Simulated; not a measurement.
# Collinear magnetic orders of MnSe, part 2 of 2

Does MnSe prefer parallel or opposed moments?

Plane-wave spin-polarised DFT; first run at PBEsol with U = 4 eV on Mn d; each input names its own settings.

So far, largest site moment (μB): step 2 (order 1, typed as ferro +) 4.57; step 3 (order 2, typed as antiferro q=(0,1/2,1/2) +−) 4.55; step 4 (start 3: antiferro q=(0,0,1/2) +−) 4.48.

### 5. Start 4: antiferro q=(0,1/2,1/2) +−

Level of this step: PBEsol with U = 4 eV on Mn d; plane-wave spin-polarised DFT, collinear, default PAW files, self-consistent single point.

An open shell under U can end in several orbital states, so this order is run again from the occupation matrices of the lowest run so far.

Input file input.yaml:

```yaml
crystal:
  lattice:
    - [0.0, 2.7342916492, 2.7342916492]
    - [5.4685832984, 0.0, 5.4685832984]
    - [5.4685832984, 2.7342916492, 2.7342916492]
  atoms:
    - { symbol: Mn, position: [0.0, 0.0, 0.0], spin: 4.5 }
    - { symbol: Mn, position: [0.0, 0.5, 0.0], spin: -4.5 }
    - { symbol: Se, position: [0.5, 0.0, 0.5] }
    - { symbol: Se, position: [0.5, 0.5, 0.5] }
magnetization:
  spin_polarized: true
kpoints:
  mp_grid: { grid: [8, 4, 8] }
hamiltonian:
  xc: pbesol
  hubbard:
    occupation_matrices:
      a0_more:
        matrix:
          - [0.9924, 0.0001, 0.0001, 0.0, -0.0003]
          - [0.0001, 0.9978, 0.0, 0.0002, 0.0]
          - [0.0001, 0.0, 0.9978, -0.0002, 0.0]
          - [0.0, 0.0002, -0.0002, 0.9924, 0.0]
          - [-0.0003, 0.0, 0.0, 0.0, 0.9978]
      a0_less:
        matrix:
          - [0.1255, -0.0005, -0.0005, 0.0, 0.001]
          - [-0.0005, 0.0243, 0.0, -0.0008, 0.0]
          - [-0.0005, 0.0, 0.0243, 0.0008, 0.0]
          - [0.0, -0.0008, 0.0008, 0.1255, 0.0]
          - [0.001, 0.0, 0.0, 0.0, 0.0243]
    sites:
      - { site: 0, l: d, u_eff: 4.0, starting_ns: [{ spin: up, occupation_matrix: a0_more }, { spin: down, occupation_matrix: a0_less }] }
      - { site: 1, l: d, u_eff: 4.0, starting_ns: [{ spin: up, occupation_matrix: a0_less }, { spin: down, occupation_matrix: a0_more }] }
    projectors: ortho-atomic
scf:
  occupations: { method: fermi_dirac, width: 0.1 }
  lower_state_search: "off"
checkpoint:
  write: ground.run
  compress: false
  write_wavefunctions: false
  write_every: 100000
```

Launch:

```
> dft run input.yaml --threads 4 --pin off --max-ram 8192MiB --backend cpu --events-out ev --progress --plain --runs-dir out
```

Numbers of over 12 decimals in the logs are rounded to 6 here.

What it wrote:

```text
[...]
Crystal: 4 atoms, lattice volume = 81.770 Å³
Basis set: ecut = 420 eV, 1611 PW (Γ)
Bands: 43, of which v1, the nominal top of the filled ones, is band 31 counted from 1 (30 counted from 0)
Symmetry: 2 space group operations
k-points: 132 of 256
[...]
Starting moments: Σ|m| = 9 μB on 2 of 4 sites
[...]
Free energy (F): -18585.218045 eV
[...]
Internal energy: -18585.214387 eV  (E = F + TS)
E sigma→0 (E₀):  -18585.216216 eV
Entropy (-TS):   -0.003659 eV (-0.915 meV/atom)
Fermi energy:    10.895248 eV
[...]
--- Specified on-site occupations, and those of the state reported ---
  electrons in the specified blocks: 10.6042 specified, 10.5432 found
[...]
Occupation matrices written to <dir>
[key lines of the parts left out:]
SCF converged after 11 iterations
Magnetization: 0.0000 μB (31.0000 up, 31.0000 down)
```

The job ended after 11 s (4 threads of Arm Neoverse V1, shared host; peak memory 1.1 GiB; 42 s of CPU time).

The run ends antiferromagnetic, with moments up to 4.55 μB, 3.86 meV an atom below the first run in free energy.

It ends on the same state as the earlier run of this order.

### 6. Start 5: ferro +

An open shell under U can end in several orbital states, so this order is run again from the occupation matrices of the lowest run so far.

Changes to input.yaml since step 5:

```diff
@@ -3,8 +3,6 @@
     - [0.0, 2.7342916492, 2.7342916492]
-    - [5.4685832984, 0.0, 5.4685832984]
-    - [5.4685832984, 2.7342916492, 2.7342916492]
+    - [2.7342916492, 0.0, 2.7342916492]
+    - [2.7342916492, 2.7342916492, 0.0]
   atoms:
     - { symbol: Mn, position: [0.0, 0.0, 0.0], spin: 4.5 }
-    - { symbol: Mn, position: [0.0, 0.5, 0.0], spin: -4.5 }
-    - { symbol: Se, position: [0.5, 0.0, 0.5] }
     - { symbol: Se, position: [0.5, 0.5, 0.5] }
@@ -13,3 +11,3 @@
 kpoints:
-  mp_grid: { grid: [8, 4, 8] }
+  mp_grid: { grid: [8, 8, 8] }
 hamiltonian:
@@ -34,3 +32,2 @@
       - { site: 0, l: d, u_eff: 4.0, starting_ns: [{ spin: up, occupation_matrix: a0_more }, { spin: down, occupation_matrix: a0_less }] }
-      - { site: 1, l: d, u_eff: 4.0, starting_ns: [{ spin: up, occupation_matrix: a0_less }, { spin: down, occupation_matrix: a0_more }] }
     projectors: ortho-atomic
```

What it wrote:

```text
[...]
Crystal: 2 atoms, lattice volume = 40.885 Å³
Basis set: ecut = 420 eV, 821 PW (Γ)
Bands: 22, of which v1, the nominal top of the filled ones, is band 16 counted from 1 (15 counted from 0)
Symmetry: 4 space group operations
k-points: 150 of 512
[...]
Starting moments: Σ|m| = 4.5 μB on 1 of 2 sites
[...]
Free energy (F): -9292.601310 eV
[...]
Internal energy: -9292.598797 eV  (E = F + TS)
E sigma→0 (E₀):  -9292.600053 eV
Entropy (-TS):   -0.002513 eV (-1.257 meV/atom)
Fermi energy:    10.952304 eV
[...]
--- Specified on-site occupations, and those of the state reported ---
  electrons in the specified blocks: 5.3021 specified, 5.2641 found
[...]
Occupation matrices written to <dir>
[key lines of the parts left out:]
SCF converged after 11 iterations
Magnetization: 5.0000 μB (18.0000 up, 13.0000 down)
```

Run time: 5 s. Hardware: 4 threads; peak memory 0.62 GiB; 18 s of CPU time.

The run ends ferromagnetic, with moments up to 4.57 μB.

It ends on the same state as the earlier run of this order.

### 7. Ranking

Lowest of the starts tried; no proof of the ground state. Ranking, by row:

```
               typed order        final state  order kept  energy over the lowest (meV an atom)  energy (meV a magnetic atom)  largest moment (μB)  net moment (μB a cell)  atoms
  antiferro q=(0,0,1/2) +-  antiferromagnetic         yes                                     0                             0                4.481                       0      4
antiferro q=(0,1/2,1/2) +-  antiferromagnetic         yes                                 12.59                         25.19                4.546                       0      4
                   ferro +      ferromagnetic         yes                                 16.45                          32.9                4.571                       5      2
```

### 8. Against a Heisenberg model

Couplings from a run on the lowest state (constrained moments), for some of the shells:

```
 pair  distance (Å)  mean J (meV)  range within the shell (meV)
Mn–Mn          3.87         0.182                         0.014
Mn–Mn          5.47         -1.72                             0
Mn–Mn          6.70        -0.130                         0.021
Mn–Mn          7.73        -0.309                         0.017
Mn–Mn          8.65       -0.0996                             0
Mn–Mn          9.47       -0.0337                             0
Mn–Mn         10.23        5.6e-4                             0
```

With E = −Σ J e·e over ordered pairs, summed pair by pair out to 10.94 Å, the orders cost (meV a magnetic atom):

```
               typed order  self-consistent  from the couplings
  antiferro q=(0,0,1/2) +-              0.0                 0.0
antiferro q=(0,1/2,1/2) +-             25.2                20.1
                   ferro +             32.9                24.5
```

### 9. What came out

| Item | Value |
| --- | --- |
| lowest state found | antiferromagnetic (typed antiferro q=(0,0,1/2) +−) |
| largest site moment in that state | 4.48 μB |
| net moment a cell in that state | 0 μB |
| next state | antiferromagnetic, 25.2 meV a magnetic atom higher |

**Reading.** Of the runs that finished, the antiferromagnetic state from the start «antiferro q=(0,0,1/2) +−» lies lowest, with moments up to 4.48 μB, 25 meV a magnetic atom below the next, another antiferromagnetic state. The moments on Mn change by no more than 2 % between the orders, so they keep their size. The couplings rank the orders as the self-consistent runs do; the largest miss is 8.37 meV, on an order at 32.9 meV.

Caveats: Only the starts of this study were tried, which is no proof of the ground state: further patterns and wavevectors are not in the ranking. The cell is a computed entry of a database, at its computed volume; whether it is the phase that this substance takes at low temperature was not checked, so the results belong to this structure alone. The program's own search for lower states was off in the run that this rests on.

[Logs and program files are shortened in this print: banners, set-up blocks, solver, clock and traceback lines can be left out without a mark of their own.]

[Logs are printed without paths, hosts, clocks, repeated set-up lines and the standing remarks that a program may print on its own settings, such as how far it seeks lower states.]

[Hosts, paths, dates, database ids (printed as entryN), source tags and the programs' standing remarks are cut or masked in the printed files.]

[Where a cell is said to come from a database of computed structures, the database is the Materials Project.]
